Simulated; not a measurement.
# K2MnF4: which magnetic order is lowest

Wanted: the moments of K2MnF4 and the energy of each order that was tried.

Program: an electronic-structure code. Level of theory: PBE with U = 4 eV on Mn d; plane-wave spin-polarised DFT, collinear, PAW, self-consistent single point; PAW set soft_1. Results are calculated unless marked as measured.

### 1. The structure

It takes space group I4/mmm (No. 139, tetragonal). Conventional cell: a = 4.155 Å, b = 4.155 Å, c = 13.205 Å, α = 90.00°, β = 90.00°, γ = 90.00°. Nearest to K lie 9 F at 2.57 to 2.94 Å. Mn has 6 F at 2.08 to 2.11 Å nearest. F has 1 Mn at 2.11 Å and 5 K at 2.57 to 2.94 Å nearest. Nearest to F lie 2 Mn at 2.08 Å and 4 K at 2.83 Å. Farther neighbours and most contacts between anions are not listed.

### 2. Order 1, typed as ferro +

The density is converged from the given moments; the state reached depends on that start.

All moments start parallel, the simplest order.

input.yaml

```yaml
crystal:
  lattice:
    - [-2.0772624907, 2.0772624907, 6.6026141414]
    - [2.0772624907, -2.0772624907, 6.6026141414]
    - [2.0772624907, 2.0772624907, -6.6026141414]
  atoms:
    - { symbol: K, position: [0.35459956, 0.35459956, 0.0] }
    - { symbol: K, position: [0.64540044, 0.64540044, 0.0] }
    - { symbol: Mn, position: [0.0, 0.0, 0.0], spin: 4.5 }
    - { symbol: F, position: [0.15976346, 0.15976346, 0.0] }
    - { symbol: F, position: [0.84023654, 0.84023654, 0.0] }
    - { symbol: F, position: [0.5, 0.0, 0.5] }
    - { symbol: F, position: [0.0, 0.5, 0.5] }
magnetization:
  spin_polarized: true
kpoints:
  mp_grid: { grid: [8, 8, 8] }
hamiltonian:
  xc: pbe
  hubbard:
    sites: [{ species: Mn, l: d, u_eff: 4.0 }]
    projectors: ortho-atomic
  pseudopotentials: { kind: paw, paw: { folder: soft_1 } }
scf:
  occupations: { method: fermi_dirac, width: 0.05 }
checkpoint:
  write: ground.run
  compress: false
  write_wavefunctions: false
  write_every: 100000
```

On the command line:

```bash
$ dft run input.yaml --threads 4 --pin off --max-ram 15360MiB --backend cpu --events-out ev --progress --plain --runs-dir out
```

Numbers of over 12 decimals in the logs are rounded to 6 here.

Log:

```text
basis.fft_grid_basis auto: the FFT boxes are laid along the combinations [[1, 0, 1], [0, 1, 1], [0, 0, 1]] of the cell's own vectors, 4.155, 4.155 and 7.227 Å long. The dense box has 30×30×50 points. Along the cell's own vectors, as sized, it would have 50×50×50, 2.78 times as many. Of the 16 symmetry operations that the crystal satisfies within crystal.symmetry.tolerance (time reversal apart; of a slab, those that k [...]
Engine: dft, aarch64-unknown-linux-gnu
Pseudopotentials: kind: paw
Pseudopotential: K, paw, valence charge 9, recommended cutoff 420 eV (normal), soft_1/K.paw
Pseudopotential: Mn, paw, valence charge 15, recommended cutoff 420 eV (normal), soft_1/Mn.paw
Pseudopotential: F, paw, valence charge 7, recommended cutoff 420 eV (normal), soft_1/F.paw
Functional definition: PBE
  parameter kappa = 0.804
  parameter beta = 0.066725
  exchange = pbe_x(kappa = kappa, mu = beta*pi^2/3)
  correlation = pbe_c(beta = beta)
Crystal: 7 atoms, lattice volume = 113.962 Å³
Basis set: ecut = 420 eV, 2195 PW (Γ), FFT grids on a1+a3, a2+a3, a3
Bands: 40, of which v1, the nominal top of the filled ones, is band 31 counted from 1 (30 counted from 0)
Symmetry: 16 space group operations
Space group: I4/mmm (ITA 139), of the structure as read, at distance tolerance 4.8e-5 Å
Magnetic group: BNS 139.531 (UNI 1191), of the structure as read, at distance tolerance 4.8e-5 Å
k-points: 59 of 512
Non-local potential: K, projectors of the file, l = 0: 3, l = 1: 2, l = 2: 2
Non-local potential: Mn, projectors of the file, l = 0: 3, l = 1: 2, l = 2: 3, l = 3: 1
Non-local potential: F, projectors of the file, l = 0: 2, l = 1: 2, l = 2: 1
PAW form: soft (Blöchl's): semilocal exchange-correlation on the pseudo side does not see the compensation charge
PAW one-centre angular grid: K, 110 points (default); XC on 64 Gauss nodes
PAW one-centre angular grid: Mn, 590 points (default); XC on 64 Gauss nodes
PAW one-centre angular grid: F, 110 points (default); XC on 64 Gauss nodes
Initial density: superposition of atomic densities (chi_scale 0.1, normalization cell, long waves kept (reshape's long-wave potential 0.10 eV rms))
Starting moments: Σ|m| = 4.5 μB on 1 of 7 sites
Initial wavefunctions: pseudopotential atomic-orbital guess
Functional: x = pbe(κ = 0.804, μ = 0.219515), c = pbe(β = 0.066725)
SCF iter   1: F=—  HF=-10231.057424 eV  |F-HF|=—  |Δ(HF+E_count)|=         —  Δρ=3.28e-1 (↑1.44e-1 ↓3.28e-1)  dr2=2.36e2  dr2_m=1.28e1  M=2.070 μB ∫|m|=2.072 μB  β_m=0.30  ethr=3.10e-3  ⟨swp⟩=8.6  Hψ=21086  notcnv=0  defer=6
preconditioner: auto → Kerker (q_TF=auto, 2.458 Å⁻¹)  [metal: Δε(μ)=0.002 eV  Ē_g=13.544 eV  σ=0.050 eV  W_gap=0.01  n_scr=32 (ndim 8)  ℏωp=24.3 eV  f_vac=0.048  D(μ)=16.82/eV (n_scr^D=278)]
spin=Collinear: Kerker preconditioning applied to the charge; magnetization (m = ρ↑ − ρ↓) channel mixes plain (no charge-response kernel on spin).
SCF iter   2: F=—  HF=-10215.354588 eV  |F-HF|=—  |Δ(HF+E_count)|=    1.57e1  Δρ=7.37e-2 (↑4.25e-2 ↓7.37e-2)  dr2=5.60e0  dr2_m=1.76e0  M=5.000 μB ∫|m|=5.000 μB  β_m=1.00  ethr=3.10e-3  ⟨swp⟩=5.1  Hψ=16693  notcnv=0  defer=321
SCF iter   3: F=—  HF=-10214.007413 eV  |F-HF|=—  |Δ(HF+E_count)|=    1.35e0  Δρ=2.75e-2 (↑2.21e-2 ↓2.75e-2)  dr2=2.40e0  dr2_m=3.58e-2  M=5.000 μB ∫|m|=5.007 μB  β_m=1.00  ethr=3.10e-3  ⟨swp⟩=3.0  Hψ=10417  notcnv=0  defer=367
SCF iter   4: F=—  HF=-10214.278127 eV  |F-HF|=—  |Δ(HF+E_count)|=   2.71e-1  Δρ=2.07e-2 (↑2.07e-2 ↓1.03e-2)  dr2=8.21e-1  dr2_m=6.34e-2  M=5.000 μB ∫|m|=5.008 μB  β_m=0.30  ethr=3.10e-3  ⟨swp⟩=3.4  Hψ=11288  notcnv=0  defer=384
Mixer restart at iter 4: flushing history
spin-set hold released at iteration 4 (site moments contracting): the magnetisation degrees of freedom join the quasi-Newton model from the next iteration; the mixer history was flushed
SCF iter   5: F=—  HF=-10214.259484 eV  |F-HF|=—  |Δ(HF+E_count)|=   1.86e-2  Δρ=9.32e-3 (↑9.32e-3 ↓5.64e-3)  dr2=3.34e-1  dr2_m=1.49e-2  M=5.000 μB ∫|m|=5.008 μB  β_m=0.48  ethr=1.35e-3  ⟨swp⟩=2.7  Hψ=10175  notcnv=0  defer=354
SCF iter   6: F=—  HF=-10214.435254 eV  |F-HF|=—  |Δ(HF+E_count)|=   1.76e-1  Δρ=3.62e-3 (↑3.45e-3 ↓3.62e-3)  dr2=1.44e-1  dr2_m=3.62e-4  M=5.000 μB ∫|m|=5.008 μB  β_m=0.67  ethr=5.48e-4  ⟨swp⟩=3.4  Hψ=9476  notcnv=0  defer=355
SCF iter   7: F=—  HF=-10214.437213 eV  |F-HF|=—  |Δ(HF+E_count)|=   1.96e-3  Δρ=1.79e-3 (↑1.72e-3 ↓1.79e-3)  dr2=4.21e-2  dr2_m=5.89e-5  M=5.000 μB ∫|m|=5.008 μB  β_m=0.84  ethr=2.36e-4  ⟨swp⟩=3.7  Hψ=7780  notcnv=0  defer=344
SCF iter   8: F=—  HF=-10214.431033 eV  |F-HF|=—  |Δ(HF+E_count)|=   6.18e-3  Δρ=1.28e-3 (↑1.26e-3 ↓1.28e-3)  dr2=1.18e-2  dr2_m=1.31e-4  M=5.000 μB ∫|m|=5.007 μB  β_m=0.77  ethr=6.90e-5  ⟨swp⟩=3.4  Hψ=8460  notcnv=0  defer=334
SCF iter   9: F=—  HF=-10214.427619 eV  |F-HF|=—  |Δ(HF+E_count)|=   3.41e-3  Δρ=3.91e-4 (↑3.68e-4 ↓3.91e-4)  dr2=3.03e-3  dr2_m=1.51e-5  M=5.000 μB ∫|m|=5.007 μB  β_m=0.89  ethr=1.93e-5  ⟨swp⟩=2.3  Hψ=7455  notcnv=0  defer=329
SCF iter  10: F=—  HF=-10214.426866 eV  |F-HF|=—  |Δ(HF+E_count)|=   7.53e-4  Δρ=2.43e-4 (↑2.34e-4 ↓2.43e-4)  dr2=1.01e-3  dr2_m=4.09e-7  M=5.000 μB ∫|m|=5.008 μB  β_m=0.94  ethr=4.96e-6  ⟨swp⟩=1.7  Hψ=5269  notcnv=0  defer=329
SCF iter  11: F=—  HF=-10214.426762 eV  |F-HF|=—  |Δ(HF+E_count)|=   1.03e-4  Δρ=2.42e-4 (↑2.42e-4 ↓2.42e-4)  dr2=2.76e-4  dr2_m=1.89e-6  M=5.000 μB ∫|m|=5.008 μB  β_m=0.88  ethr=1.65e-6  ⟨swp⟩=2.0  Hψ=6988  notcnv=0  defer=329
SCF iter  12: F=—  HF=-10214.426768 eV  |F-HF|=—  |Δ(HF+E_count)|=   5.47e-6  Δρ=1.14e-4 (↑1.14e-4 ↓1.11e-4)  dr2=4.63e-5  dr2_m=5.94e-7  M=5.000 μB ∫|m|=5.008 μB  β_m=0.85  ethr=4.52e-7  ⟨swp⟩=2.1  Hψ=7124  notcnv=0  defer=329
SCF iter  13: F=—  HF=-10214.426789 eV  |F-HF|=—  |Δ(HF+E_count)|=   2.13e-5  Δρ=2.31e-5 (↑2.31e-5 ↓2.31e-5)  dr2=4.24e-6  dr2_m=6.31e-9  M=5.000 μB ∫|m|=5.008 μB  β_m=0.93  ethr=7.59e-8  ⟨swp⟩=2.0  Hψ=7025  notcnv=0  defer=329
SCF iter  14: F=—  HF=-10214.426795 eV  |F-HF|=—  |Δ(HF+E_count)|=   5.81e-6  Δρ=9.85e-6 (↑9.85e-6 ↓8.64e-6)  dr2=5.78e-7  dr2_m=2.95e-9  M=5.000 μB ∫|m|=5.008 μB  β_m=0.92  ethr=6.96e-9  ⟨swp⟩=2.0  Hψ=6711  notcnv=0  defer=329
SCF iter  15: F=—  HF=-10214.426795 eV  |F-HF|=—  |Δ(HF+E_count)|=   1.53e-7  Δρ=1.16e-5 (↑1.16e-5 ↓6.51e-6)  dr2=1.98e-7  dr2_m=1.53e-8  M=5.000 μB ∫|m|=5.008 μB  β_m=0.83  ethr=9.47e-10  ⟨swp⟩=2.0  Hψ=7990  notcnv=0  defer=329
SCF iter  16: F=-10214.426795 eV  HF=-10214.426795 eV  |F-HF|=4.51e-8  |Δ(HF+E_count)|=   9.90e-9  Δρ=2.44e-6 (↑2.44e-6 ↓2.35e-6)  dr2=2.98e-8  dr2_m=1.68e-10  M=5.000 μB ∫|m|=5.008 μB  ethr=1.64e-10  ⟨swp⟩=10.9  Hψ=17842  notcnv=0
SCF 1 converged in 16 iterations: F = -10214.426795 eV  dr2 = 2.98e-8
  greatest PAW one-centre occupation: 1.001 electrons in one spin orbital (limit 2), on the Mn atom at site 2 (counted from 0), in its partial waves of l = 1
SCF converged after 16 iterations
Magnetization: 5.0000 μB (33.0000 up, 28.0000 down)
Absolute magnetization: 5.0076 μB (∫|ρ↑−ρ↓|, with the PAW one-centre terms)
Spin contamination: 0.0039 ħ² per cell (⟨S²⟩ above its minimum at these occupations)
Per-site moments (μB) at R_I (Å): [(0.00112473, 1.061303), (0.00112473, 1.061303), (4.192050, 0.856871), (0.030390, 0.870257), (0.030390, 0.870257), (0.056486, 0.856871), (0.056486, 0.856871)]
Free energy (F): -10214.426795 eV
Harris-Foulkes:  -10214.426795 eV  (|F-HF|=4.51e-8)
Internal energy: -10214.426795 eV  (E = F + TS)
E sigma→0 (E₀):  -10214.426795 eV
Fermi energy:    6.822918 eV
--- Per-component energies (eV) ---
  E_band       = -677.633179
  E_kinetic    = 1616.035026
  E_local      = -7044.124768  (includes V_loc(G=0)·N_el)
  E_nonlocal   = 846.989597
  E_hartree    = 2744.452612
  E_xc         = -687.672817
  E_vxc        = -864.616847  (∫ρ·V_xc dr)
  E_hubbard    = 0.466198  (on-site DFT+U / exact-exchange correction)
  E_vhub       = -9.509922  (the Hubbard potential's part of the band-sum identity)
  E_paw        = -3719.172888  (= ΣΔE_a)
  E_vpaw       = -711.317784  (= ΣTr[D̂ρ^β])
  E_aug_tail   = 0.002879  (compensation charges beyond the density's cutoff)
  E_ewald      = -3971.402635
  E_smearing   = -0.000000  (= −TS)
  E_closure    = -0.000000  (closes the sum)
  Σ components = -10214.426795   (vs F -10214.426795, Δ=0.00e0)
Occupation matrices written to <dir>
```

Wall time 16 s (4 threads of Arm Neoverse V1, shared host); peak memory 0.73 GiB; 61 s of CPU time.

In the SCF lines HF is the Harris–Foulkes energy and dr2 the Hartree energy of the density residual, in eV; the loop may stop once dr2 is under the threshold and the program's other checks hold. Hψ counts applications of the Hamiltonian.

Site moment by atom:

```
atom  site moment (μB)
  K1              0.00
  K2              0.00
 Mn3              4.19
  F4              0.03
  F5              0.03
  F6              0.06
  F7              0.06
```

The run ends ferromagnetic, with moments up to 4.19 μB.

### 3. Order 2, typed as antiferro q=(0,1/2,0) +−

Wavevectors q are in fractions of the reciprocal vectors of the first cell as typed.

Opposed moments come next; the k mesh has the same density, so that energies compare.

The shells start from the occupation matrices of the lowest run so far, in the hope that the orders share one orbital state.

This order needs a doubled cell of 14 atoms.

input.yaml

```yaml
crystal:
  lattice:
    - [-2.0772624907, 2.0772624907, 6.6026141414]
    - [4.1545249814, -4.1545249814, 13.2052282828]
    - [2.0772624907, 2.0772624907, -6.6026141414]
  atoms:
    - { symbol: K, position: [0.35459956, 0.17729978, 0.0] }
    - { symbol: K, position: [0.35459956, 0.67729978, 0.0] }
    - { symbol: K, position: [0.64540044, 0.32270022, 0.0] }
    - { symbol: K, position: [0.64540044, 0.82270022, 0.0] }
    - { symbol: Mn, position: [0.0, 0.0, 0.0], spin: 4.5 }
    - { symbol: Mn, position: [0.0, 0.5, 0.0], spin: -4.5 }
    - { symbol: F, position: [0.15976346, 0.07988173, 0.0] }
    - { symbol: F, position: [0.15976346, 0.57988173, 0.0] }
    - { symbol: F, position: [0.84023654, 0.42011827, 0.0] }
    - { symbol: F, position: [0.84023654, 0.92011827, 0.0] }
    - { symbol: F, position: [0.5, 0.0, 0.5] }
    - { symbol: F, position: [0.5, 0.5, 0.5] }
    - { symbol: F, position: [0.0, 0.25, 0.5] }
    - { symbol: F, position: [0.0, 0.75, 0.5] }
magnetization:
  spin_polarized: true
kpoints:
  mp_grid: { grid: [8, 4, 8] }
hamiltonian:
  xc: pbe
  hubbard:
    occupation_matrices:
      a2_more:
        matrix:
          - [0.9957, 0.0, 0.0, 0.0, 0.0]
          - [0.0, 0.998, 0.0, 0.0, 0.0]
          - [0.0, 0.0, 0.998, 0.0, 0.0]
          - [0.0, 0.0, 0.0, 0.9947, 0.0]
          - [0.0, 0.0, 0.0, 0.0, 0.998]
      a2_less:
        matrix:
          - [0.0792, 0.0, 0.0, 0.0, 0.0]
          - [0.0, 0.0275, 0.0, 0.0, 0.0]
          - [0.0, 0.0, 0.0275, 0.0, 0.0]
          - [0.0, 0.0, 0.0, 0.0736, 0.0]
          - [0.0, 0.0, 0.0, 0.0, 0.0264]
    sites:
      - { site: 4, l: d, u_eff: 4.0, starting_ns: [{ spin: up, occupation_matrix: a2_more }, { spin: down, occupation_matrix: a2_less }] }
      - { site: 5, l: d, u_eff: 4.0, starting_ns: [{ spin: up, occupation_matrix: a2_less }, { spin: down, occupation_matrix: a2_more }] }
    projectors: ortho-atomic
  pseudopotentials: { kind: paw, paw: { folder: soft_1 } }
scf:
  occupations: { method: fermi_dirac, width: 0.05 }
  lower_state_search: "off"
checkpoint:
  write: ground.run
  compress: false
  write_wavefunctions: false
  write_every: 100000
```

Log:

```text
[...]
Crystal: 14 atoms, lattice volume = 227.923 Å³
Basis set: ecut = 420 eV, 4419 PW (Γ), FFT grids on a1+a3, a2+2a3, a3
Bands: 80, of which v1, the nominal top of the filled ones, is band 61 counted from 1 (60 counted from 0)
Symmetry: 4 space group operations
[...]
k-points: 78 of 256
[...]
Starting moments: Σ|m| = 9 μB on 2 of 14 sites
Starting magnetic order: antiferromagnet; a translation exchanges its spin sublattices: spin-degenerate at every k-point
[...]
SCF iter   1: F=—  HF=-20462.098704 eV  |F-HF|=—  |Δ(HF+E_count)|=         —  Δρ=2.49e-1 (↑2.49e-1 ↓2.49e-1)  dr2=4.64e2  dr2_m=2.40e1  M=0.000 μB ∫|m|=3.861 μB  β_m=0.30  ethr=3.10e-3  ⟨swp⟩=6.4  Hψ=24598  notcnv=0  defer=369
[...]
SCF iter   2: F=—  HF=-20431.779830 eV  |F-HF|=—  |Δ(HF+E_count)|=    3.03e1  Δρ=5.95e-2 (↑5.95e-2 ↓5.95e-2)  dr2=1.10e1  dr2_m=3.49e0  M=0.000 μB ∫|m|=9.809 μB  β_m=1.00  ethr=3.10e-3  ⟨swp⟩=7.6  Hψ=24128  notcnv=0  defer=593
[...]
spin=Collinear: Resta preconditioning applied to the charge; magnetization (m = ρ↑ − ρ↓) channel mixes plain (no charge-response kernel on spin).
SCF iter   3: F=—  HF=-20428.321155 eV  |F-HF|=—  |Δ(HF+E_count)|=    3.46e0  Δρ=2.39e-2 (↑2.39e-2 ↓2.39e-2)  dr2=4.23e0  dr2_m=6.11e-2  M=0.000 μB ∫|m|=9.867 μB  β_m=1.00  ethr=3.10e-3  ⟨swp⟩=4.2  Hψ=13409  notcnv=0  defer=836
[...]
SCF iter  13: F=-20428.877857 eV  HF=-20428.877856 eV  |F-HF|=9.91e-9  |Δ(HF+E_count)|=   4.05e-7  Δρ=9.61e-7 (↑9.61e-7 ↓9.61e-7)  dr2=7.59e-9  dr2_m=3.50e-10  M=0.000 μB ∫|m|=9.881 μB  ethr=8.20e-11  ⟨swp⟩=13.4  Hψ=28261  notcnv=0
SCF 1 converged in 13 iterations: F = -20428.877857 eV  dr2 = 7.59e-9
[...]
SCF converged after 13 iterations
Magnetization: 0.0000 μB (61.0000 up, 61.0000 down)
Absolute magnetization: 9.8837 μB (∫|ρ↑−ρ↓|, with the PAW one-centre terms)
[...]
Per-site moments (μB) at R_I (Å): [(0.000595891, 1.061303), (-0.000595891, 1.061303), (-0.000595891, 1.061303), (0.000595891, 1.061303), (4.184022, 0.856871), (-4.184022, 0.856871), (0.029495, 0.870257), (-0.029495, 0.870257), (-0.029495, 0.870257), (0.029495, 0.870257), (0.055031, 0.856871), (-0.055031, 0.856871), (-2.0962696522776666e-17, 0.856871), (4.354749741551702e-16, 0.856871)]
Free energy (F): -20428.877857 eV
[...]
Internal energy: -20428.877857 eV  (E = F + TS)
E sigma→0 (E₀):  -20428.877857 eV
Fermi energy:    6.722728 eV
[...]
--- Specified on-site occupations, and those of the state reported ---
  electrons in the specified blocks: 10.4372 specified, 10.4510 found
  site 4 (l=d) ↓: largest change of an orbital's occupation 0.0048; electrons 0.2342 specified, 0.2396 found; spectral distance 0.0033
  site 5 (l=d) ↑: largest change of an orbital's occupation 0.0048; electrons 0.2342 specified, 0.2396 found; spectral distance 0.0033
[...]
Occupation matrices written to <dir>
```

The job ended after 43 s (4 threads; peak memory 2.2 GiB).

Site moment by atom:

```
atom  site moment (μB)
  K1              0.00
  K2              0.00
  K3              0.00
  K4              0.00
 Mn5              4.18
 Mn6             -4.18
  F7              0.03
  F8             -0.03
  F9             -0.03
 F10              0.03
 F11              0.06
 F12             -0.06
 F13              0.00
 F14              0.00
```

The run ends antiferromagnetic, with moments up to 4.18 μB, 1.73 meV an atom below the first run in free energy.

### 4. Order 3, typed as antiferro q=(0,0,1/2) +−

A self-consistent run from these starting moments shows which magnetic state they lead to.

To compare like with like, the orbital state of the lowest run so far is carried over.

The cell is doubled to 14 atoms to hold this order.

This run holds the same structure in another cell (b 14.453 → 7.227 Å, c 7.227 → 14.453 Å).

input.yaml

```yaml
crystal:
  lattice:
    - [-2.0772624907, 2.0772624907, 6.6026141414]
    - [2.0772624907, -2.0772624907, 6.6026141414]
    - [4.1545249814, 4.1545249814, -13.2052282828]
  atoms:
    - { symbol: K, position: [0.35459956, 0.35459956, 0.0] }
    - { symbol: K, position: [0.35459956, 0.35459956, 0.5] }
    - { symbol: K, position: [0.64540044, 0.64540044, 0.0] }
    - { symbol: K, position: [0.64540044, 0.64540044, 0.5] }
    - { symbol: Mn, position: [0.0, 0.0, 0.0], spin: 4.5 }
    - { symbol: Mn, position: [0.0, 0.0, 0.5], spin: -4.5 }
    - { symbol: F, position: [0.15976346, 0.15976346, 0.0] }
    - { symbol: F, position: [0.15976346, 0.15976346, 0.5] }
    - { symbol: F, position: [0.84023654, 0.84023654, 0.0] }
    - { symbol: F, position: [0.84023654, 0.84023654, 0.5] }
    - { symbol: F, position: [0.5, 0.0, 0.25] }
    - { symbol: F, position: [0.5, 0.0, 0.75] }
    - { symbol: F, position: [0.0, 0.5, 0.25] }
    - { symbol: F, position: [0.0, 0.5, 0.75] }
magnetization:
  spin_polarized: true
kpoints:
  mp_grid: { grid: [8, 8, 4] }
hamiltonian:
  xc: pbe
  hubbard:
    occupation_matrices:
      a2_more:
        matrix:
          - [0.9956, 0.0, 0.0, 0.0003, 0.0]
          - [0.0, 0.998, 0.0, 0.0, 0.0]
          - [0.0, 0.0, 0.998, 0.0, 0.0]
          - [0.0003, 0.0, 0.0, 0.994, 0.0]
          - [0.0, 0.0, 0.0, 0.0, 0.998]
      a2_less:
        matrix:
          - [0.0803, 0.0, 0.0, -0.0022, 0.0]
          - [0.0, 0.0279, 0.0, 0.0, 0.0]
          - [0.0, 0.0, 0.0275, 0.0, 0.0]
          - [-0.0022, 0.0, 0.0, 0.0771, 0.0]
          - [0.0, 0.0, 0.0, 0.0, 0.0268]
    sites:
      - { site: 4, l: d, u_eff: 4.0, starting_ns: [{ spin: up, occupation_matrix: a2_more }, { spin: down, occupation_matrix: a2_less }] }
      - { site: 5, l: d, u_eff: 4.0, starting_ns: [{ spin: up, occupation_matrix: a2_less }, { spin: down, occupation_matrix: a2_more }] }
    projectors: ortho-atomic
  pseudopotentials: { kind: paw, paw: { folder: soft_1 } }
scf:
  occupations: { method: fermi_dirac, width: 0.05 }
  lower_state_search: "off"
checkpoint:
  write: ground.run
  compress: false
  write_wavefunctions: false
  write_every: 100000
```

Log:

```text
[...]
Free energy (F): -20428.900534 eV
[...]
Internal energy: -20428.900534 eV  (E = F + TS)
E sigma→0 (E₀):  -20428.900534 eV
Fermi energy:    6.483085 eV
[...]
--- Specified on-site occupations, and those of the state reported ---
  electrons in the specified blocks: 10.4464 specified, 10.4594 found
[...]
Occupation matrices written to <dir>
[key lines of the parts left out:]
SCF converged after 15 iterations
Magnetization: 0.0000 μB (61.0000 up, 61.0000 down)
```

It took 54 s on 4 threads; peak memory 2.2 GiB.

Site moment by atom:

```
atom  site moment (μB)
  K1              0.00
  K2              0.00
  K3              0.00
  K4              0.00
 Mn5              4.18
 Mn6             -4.18
  F7              0.03
  F8             -0.03
  F9              0.03
 F10             -0.03
 F11              0.00
 F12              0.00
 F13              0.00
 F14              0.00
```

The run ends antiferromagnetic, with moments up to 4.18 μB, 3.35 meV an atom below the first run in free energy.

[end of part 1 of 2]

[Logs and program files are shortened in this print: banners, set-up blocks, solver, clock and traceback lines can be left out without a mark of their own.]

[Logs are printed without paths, hosts, clocks, repeated set-up lines and the standing remarks that a program may print on its own settings, such as how far it seeks lower states.]

[Hosts, paths, dates, database ids (printed as entryN), source tags and the programs' standing remarks are cut or masked in the printed files.]

[Where a cell is said to come from a database of computed structures, the database is the Materials Project.]
